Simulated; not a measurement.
# The vacancy V_F in MgF2 (P4_2/mnm) at charge +1, part 2 of 2

Wanted: the geometry of V_F at charge +1 in MgF2 (P4_2/mnm), and the states that it brings. We take a cell of 72 host atoms with 1 F taken out.

Plane-wave PAW DFT, PBEsol; relaxation and single points of a defect supercell at fixed charge in a uniform background.

So far: Starting point; Relaxing the atoms, PBEsol.

## 3. Single point

Level of this step: plane-wave PAW DFT, PBEsol; single point of a charged defect supercell on the structure relaxed with PBEsol; PAW set soft_1.

Defect states can disperse in a cell of this size, so the energy is taken again at a 2×2×2 shifted mesh, on the relaxed structure. This run also reports how far each state near the gap is spread.

The sampling is now a 2×2×2 shifted mesh.

File qp1.point/input.yaml:

```yaml
crystal:
  checkpoint: "../qp1.relax.run"
  host: checkpoint
total_charge: 1
basis:
  ecutwfc: 420
  xc_grid: 2
hamiltonian:
  xc: pbesol
  pseudopotentials: { kind: paw, paw: { folder: soft_1 }, xc_functional: pbe }
kpoints:
  mp_grid: { grid: [2, 2, 2], shift: [0.5, 0.5, 0.5] }
scf:
  occupations: { method: fermi_dirac, width: 0.01 }
  max_iter: 80
output:
  forces: true
  eigenvalues: true
  charged_corrections:
    epsilon: [2.03, 2.03, 2.06]
    static_epsilon: [5.73, 5.73, 4.84]
    defect_position: [0.401731, 0.598269, 0.5]
  eigenstates: { localisation: true }
  populations: true
  band_densities: [{ bands: [v1, v1] }, { bands: [c1, c1] }]
  write_density: true
  write_potential: true
  volumetric_format: npy
checkpoint:
  read: "../qp1.relax.run"
  write: "../qp1.point.run"
  compress: false
  write_wavefunctions: false
  write_every: 100000
```

The run is started by

```bash
> dft run input.yaml --threads 4 --pin off --max-ram 7536MiB --backend cpu --events-out ev --progress --plain --runs-dir out
```

Numbers of over 12 decimals in the logs are rounded to 6 here.

The program printed:

```text
[...]
crystal.checkpoint: the structure is that of <dir>, a `relax` run, at its step 4: its result, under pbesol at a charge of 1 e; 71 atoms read, 0 with a starting moment; crystal.structure_sha256 for this input is
[...]
Crystal: 71 atoms, lattice volume = 827.437 Å³
Basis set: ecut = 420 eV, 16167 PW (Γ), exchange–correlation on 128×128×128 points (8 copies of the dense FFT grid, shifted against one another)
Bands: 355, of which v1, the nominal top of the filled ones, is band 284 counted from 1 (283 counted from 0)
Symmetry: 1 space group operations
[...]
k-points: 4 of 8 (time reversal used)
[...]
Stability of the state it starts from, as read at its close in the unpolarized treatment: not read negative (Ritz values of 1 − χ₀K, real part plus size of imaginary part, from 0.99 to 1.2, by its mixing steps under no symmetry)
[...]
iter 1 solved again at ethr=4.21e-8 eV; its pass at ethr=3.10e-3 eV (dr2=2.39e-4 eV) is discarded
[...]
SCF iter   3: F=-83633.297412 eV  HF=-83633.297412 eV  |F-HF|=4.92e-9  |Δ(HF+E_count)|=   3.11e-7  Δρ=2.59e-6  dr2=3.10e-8  ethr=1.76e-11  ⟨swp⟩=13.0  Hψ=9970  notcnv=0
SCF 1 converged in 3 iterations: F = -83633.297412 eV  dr2 = 3.10e-8
[...]
SCF converged after 3 iterations
Free energy (F): -83633.297412 eV
[...]
Internal energy: -83633.297412 eV  (E = F + TS)
E sigma→0 (E₀):  -83633.297412 eV
Fermi energy:    4.967390 eV
[...]
--- Forces (eV/Å), atoms counted from 1 ---
  atom   1  Mg    -0.00227653    -0.00201029    -0.00162644
  atom   2  Mg    -0.00243767     0.00262275    -0.00038872
  [... 22 atoms left out ...]
  atom  25  Mg     0.00109474    -0.00072448     0.00005547
  [... 1 atom left out ...]
  atom  27  F     -0.00016712    -0.00117793     0.00100779
  atom  28  F      0.00186663    -0.00163491     0.00070790
  [... 3 atoms left out ...]
  atom  32  F      0.00194362    -0.00116138    -0.00116980
  [... 1 atom left out ...]
  atom  34  F      0.00227267    -0.00094525    -0.00097307
  [... 12 atoms left out ...]
  atom  47  F     -0.00253651     0.00181241    -0.00055931
  [... 13 atoms left out ...]
  atom  61  Mg     0.00193521    -0.00223805    -0.00199822
  [... 2 atoms left out ...]
  atom  64  F     -0.00146031     0.00036029     0.00116765
  [... 2 atoms left out ...]
  atom  67  Mg     0.00178297    -0.00023659     0.00062941
  [... 2 atoms left out ...]
  atom  70  F     -0.00173776     0.00031769    -0.00307061
  [... 1 atom left out ...]
  max |Σ_I F_I| component: 5.61e-5 eV/Å
[...]
F Makov-Payne    = n/a  (the rows are of the electrons' constant alone; dft place-levels tells what screens the charge)
[...]
--- Band table (eV) ---
[...]
[... further k-points left out ...]
--- Löwdin populations: 71 sites ---
  site symbol       q [e]
     0     Mg      8.3424
     1     Mg      8.3413
  [... 22 atoms left out ...]
    24     Mg      8.3281
  [... 1 atom left out ...]
    26      F      7.7731
    27      F      7.7731
  [... 3 atoms left out ...]
    31      F      7.7731
  [... 1 atom left out ...]
    33      F      7.7731
  [... 12 atoms left out ...]
    46      F      7.7688
  [... 13 atoms left out ...]
    60     Mg      8.3298
  [... 2 atoms left out ...]
    63      F      7.7728
  [... 2 atoms left out ...]
    66     Mg      8.3298
  [... 2 atoms left out ...]
    69      F      7.7728
  [... 1 atom left out ...]
  spilling = 0.004373 (of n_electrons = 568.000000)
--- Band densities, each state counted as filled ---
  window                                       electrons  max residual (eV)  cut levels
  bands: [v1, v1]                               2.000000             1.2e-9           0
  bands: [c1, c1]                               2.000000             1.3e-4           0
```

Wall time 81 s (4 threads of Arm Neoverse V1, shared host); peak memory 5 GiB.

Under PBEsol at a 2×2×2 shifted mesh the largest force component on this structure is 0.01 eV/Å.

States next to the filling edge at the first k-point, on the run's own zero (eigenstates.tsv). The participation number counts the atoms that a state is spread over, of 71; bands count from 0.

| spin | band | energy (eV) | occupation | participation | largest share on | share |
| --- | --- | --- | --- | --- | --- | --- |
| both | 278 | 1.374 | 2.00 | 31.2 | F3 | 0.07 |
| both | 279 | 1.412 | 2.00 | 26.8 | F62 | 0.08 |
| both | 280 | 1.466 | 2.00 | 29.9 | F68 | 0.06 |
| both | 281 | 1.468 | 2.00 | 22.1 | F59 | 0.09 |
| both | 282 | 1.491 | 2.00 | 21.2 | F56 | 0.09 |
| both | 283 | 1.651 | 2.00 | 36.8 | F56 | 0.04 |
| both | 284 | 8.280 | 0.00 | 22.5 | Mg61 | 0.10 |
| both | 285 | 9.367 | 0.00 | 56.7 | Mg61 | 0.04 |
| both | 286 | 9.953 | 0.00 | 54.6 | Mg25 | 0.04 |
| both | 287 | 10.068 | 0.00 | 56.1 | F22 | 0.03 |
| both | 288 | 10.655 | 0.00 | 51.3 | F6 | 0.04 |

Under PBEsol at the first k-point of a 2×2×2 shifted mesh, the highest filled state is spread over 37 of 71 atoms, and the lowest empty one, 6.63 eV above it, is spread over 23 of 71 atoms.

Löwdin populations of the atoms near the centre, and their excess over far atoms of the same element, which can also hold differences between inequivalent host sites (the log counts sites from 0):

```
atom  distance from the centre (Å)  electrons  excess
Mg61                          2.29      8.330  -0.012
Mg67                          2.29      8.330  -0.012
Mg25                          2.32      8.328  -0.014
 F47                          2.46      7.769  -0.005
 F27                          2.78      7.773   0.000
 F32                          2.79      7.773   0.000
 F28                          2.79      7.773   0.000
 F34                          2.79      7.773   0.000
```

Smooth density of the highest filled band in the ab plane at fractional z = 0.500, through the centre, with atoms of Mg and F within 0.45 Å of it.

Ten steps, logarithmic in the rise over the least value, from '_' (0.00 × 1e-2 Å⁻³) to '@' (7.81 × 1e-2 Å⁻³), each cell a mean:
```
__..====::________..__________==**==::______....____
::==****--______________..--++##@@**--______________
--****::..______________..==%%@@##++::______________
..----..________________..--****--__________________
__________________________..::::..__________________
____________________________________________________
______________________________________________......
..__________________________________________..==++--
::________________________________________..::##@@++
..______________________________________..--##@@##==
________________________________________..--##%%==__
____::::..____________________....________..--==::__
__..++**==::__________________----..________....____
::--%%@@**::______________..--++++::________________
==%%@@**==..______________::++++::..______________..
--**##==__________________..::::__________________..
..::--::____________________________________________
____________________________________________________
____________________....______________________..::..
..________________..--==--..________________::++++==
::______________::--##%%++::____________..::--%%@@**
::____________..==%%@@%%++::____________::++@@@@%%++
______________..==####::..______________::==##%%--..
____....________::----..______..::..____..::====::__
```
Columns run along a (9.4 Å), rows up along b (9.4 Å). Atoms in or near the plane, at fractional coordinates: Mg at (0.25, 0.25), F at (0.40, 0.10), F at (0.10, 0.40), Mg at (0.23, 0.77), F at (0.09, 0.91), Mg at (0.75, 0.25), F at (0.90, 0.10), F at (0.59, 0.41), Mg at (0.75, 0.75), F at (0.90, 0.60), F at (0.60, 0.90).

Smooth density of the lowest empty band in the ab plane at fractional z = 0.500, through the centre, with atoms of Mg and F within 0.45 Å of it.

Values in units of 1e-2 Å⁻³, 13 rows by 16 columns, each cell a mean:
```
0.1 0.4 0.2 0.1 0.2 0.2 0.2 0.1 0.1 0.3 0.1 0.1 0.1 0.1 0.1 0.1
0.0 0.9 0.2 0.2 0.3 0.4 0.4 0.2 0.1 1.9 0.2 0.1 0.1 0.1 0.1 0.1
0.1 0.1 0.2 0.9 0.6 1.4 1.3 0.9 0.5 0.2 0.1 0.1 0.1 0.1 0.1 0.1
0.2 0.3 0.4 0.8 2.3 4.5 3.8 2.6 1.6 0.9 0.5 0.2 0.1 0.1 0.1 0.1
0.1 0.2 0.5 1.6 4.0 5.9 6.1 5.1 3.3 1.5 0.6 0.3 0.2 0.1 0.5 0.2
0.1 0.2 0.4 1.2 2.8 4.9 6.6 6.6 4.1 1.4 0.5 0.3 0.2 0.1 0.7 0.2
0.1 0.1 0.1 0.6 1.6 3.0 4.5 4.2 1.5 1.6 0.2 0.2 0.2 0.1 0.1 0.1
0.1 1.2 1.1 0.2 0.8 1.3 1.6 1.0 1.8 7.9 0.4 0.4 0.3 0.1 0.1 0.1
0.1 0.1 0.1 0.1 0.4 0.5 0.5 0.3 0.1 0.3 0.7 0.6 0.3 0.1 0.1 0.1
0.1 0.1 0.1 0.1 0.1 0.2 0.3 0.2 0.2 0.3 0.4 0.2 0.2 0.1 0.1 0.1
0.1 0.1 0.1 0.1 0.1 0.1 0.1 0.1 0.1 0.2 0.2 0.1 0.1 0.0 0.1 0.0
0.0 0.1 0.1 0.1 0.1 0.1 1.1 0.2 0.1 0.1 0.1 0.1 0.1 0.1 0.6 0.1
0.1 0.1 0.1 0.1 0.1 0.1 0.2 0.1 0.1 0.1 0.1 0.1 0.1 0.0 0.1 0.0
```
Columns run along a (9.4 Å), rows up along b (9.4 Å). Atoms in or near the plane, at fractional coordinates: Mg at (0.25, 0.25), F at (0.40, 0.10), F at (0.10, 0.40), Mg at (0.23, 0.77), F at (0.09, 0.91), Mg at (0.75, 0.25), F at (0.90, 0.10), F at (0.59, 0.41), Mg at (0.75, 0.75), F at (0.90, 0.60), F at (0.60, 0.90).

Valence density in the ab plane at fractional z = 0.500, through the centre, with atoms of Mg and F within 0.45 Å of it. It is the smooth field of the valence electrons, not physical close to the nuclei.

Values in e/Å³, 13 rows by 16 columns, each cell a mean:
```
 1  6  2  0  0  0  0  0  1  5  2  0  0  0  0  0
 1  6  2  0  0  0  0  0  1  7  3  0  0  0  0  0
 0  0  1 12  6  0  0  0  0  0  0  4  7  0  0  0
 0  0  0  6  3  0  0  0  0  0  0  6 10  0  0  0
 0  0  0  0  0  0  0  0  0  0  0  0  0  1  5  2
 0  0  0  0  0  0  0  0  0  0  0  0  0  1  7  2
 0  1  0  0  0  0  0  0  0  2  1  0  0  0  0  0
 1  9  4  0  0  0  0  0  2 10  3  0  0  0  0  0
 0  2  1  1  1  0  0  0  0  2  1  1  1  0  0  0
 0  0  0  9 14  0  0  0  0  0  0  9 14  0  0  0
 0  0  0  1  2  0  1  0  0  0  0  1  2  1  1  0
 0  0  0  0  0  2  9  3  0  0  0  0  0  2 10  2
 0  0  0  0  0  1  2  1  0  0  0  0  0  1  2  1
```
Columns run along a (9.4 Å), rows up along b (9.4 Å). Atoms in or near the plane, at fractional coordinates: Mg at (0.25, 0.25), F at (0.40, 0.10), F at (0.10, 0.40), Mg at (0.23, 0.77), F at (0.09, 0.91), Mg at (0.75, 0.25), F at (0.90, 0.10), F at (0.59, 0.41), Mg at (0.75, 0.75), F at (0.90, 0.60), F at (0.60, 0.90).

From the caveats of place-levels on the PBEsol run of this state at a 2×2×2 shifted mesh, each cut to its opening words:

- charge +1: it parts from the run at its places by a charge that spreads by about 1.7 Å along one vector (1.6 Å or more is wide), by its potential at epsilon [2.03, 2.03, [...]
- charge +1: its displacements don't fall off away from the defect: farther atoms stand 0.049 Å off the host's places

## 4. What came out

- charge: +1
- total moment: none, the run has no spin polarisation
- energy gained in the first finished relaxation of this state as set up: 2.34 eV, from the randomly displaced start
- largest displacement from the ideal sites: 0.29 Å
- atoms nearest to the centre: Mg 2.29, Mg 2.29, Mg 2.32, F 2.46, F 2.78, F 2.79, F 2.79, F 2.79, F 2.81, F 2.81, F 2.81, F 2.81 Å
- highest filled state at the first k-point: spread over 37 of 71 atoms
- lowest empty state at the first k-point: 6.63 eV above it, spread over 23 of 71 atoms

What this shows: At charge +1 the cell relaxes by 2.34 eV from its start (a figure that depends in part on that start) in its first finished relaxation; after the last one (PBEsol) atoms stand up to 0.29 Å from the ideal sites; at the first k-point the highest filled state is spread over 37 of 71 atoms and the lowest empty one lies 6.63 eV above it. place-levels (PBEsol) holds charge +1 at 0 μB, and puts (+1/0) at 5.30 eV above the valence top, with a gap of 6.60 eV. The energy fell by 2.339 eV from the randomly displaced start; against the sites as typed, Mg25 ends farthest off, by 0.29 Å, once the mean shift is taken out. Against a neutral run at the same places, place-levels reads the difference in charge as wide (1.66 Å where it is widest against the cell, wide from 1.62 Å); the carrier so read can be that of either run. Keep in mind: PBEsol makes the gap too small and tends to spread out bound carriers.

[Logs are printed without paths, hosts, clocks, repeated set-up lines and the standing remarks that a program may print on its own settings, such as how far it seeks lower states.]

[Hosts, paths, dates, database ids (printed as entryN), source tags and the programs' standing remarks are cut or masked in the printed files.]

[A defect's name tells the site on which it was built; relaxed atoms can leave that site.]

[For some hosts the program warned that the k-mesh of the response run may be too coarse for force constants and the static dielectric constant; such warnings are not shown here.]
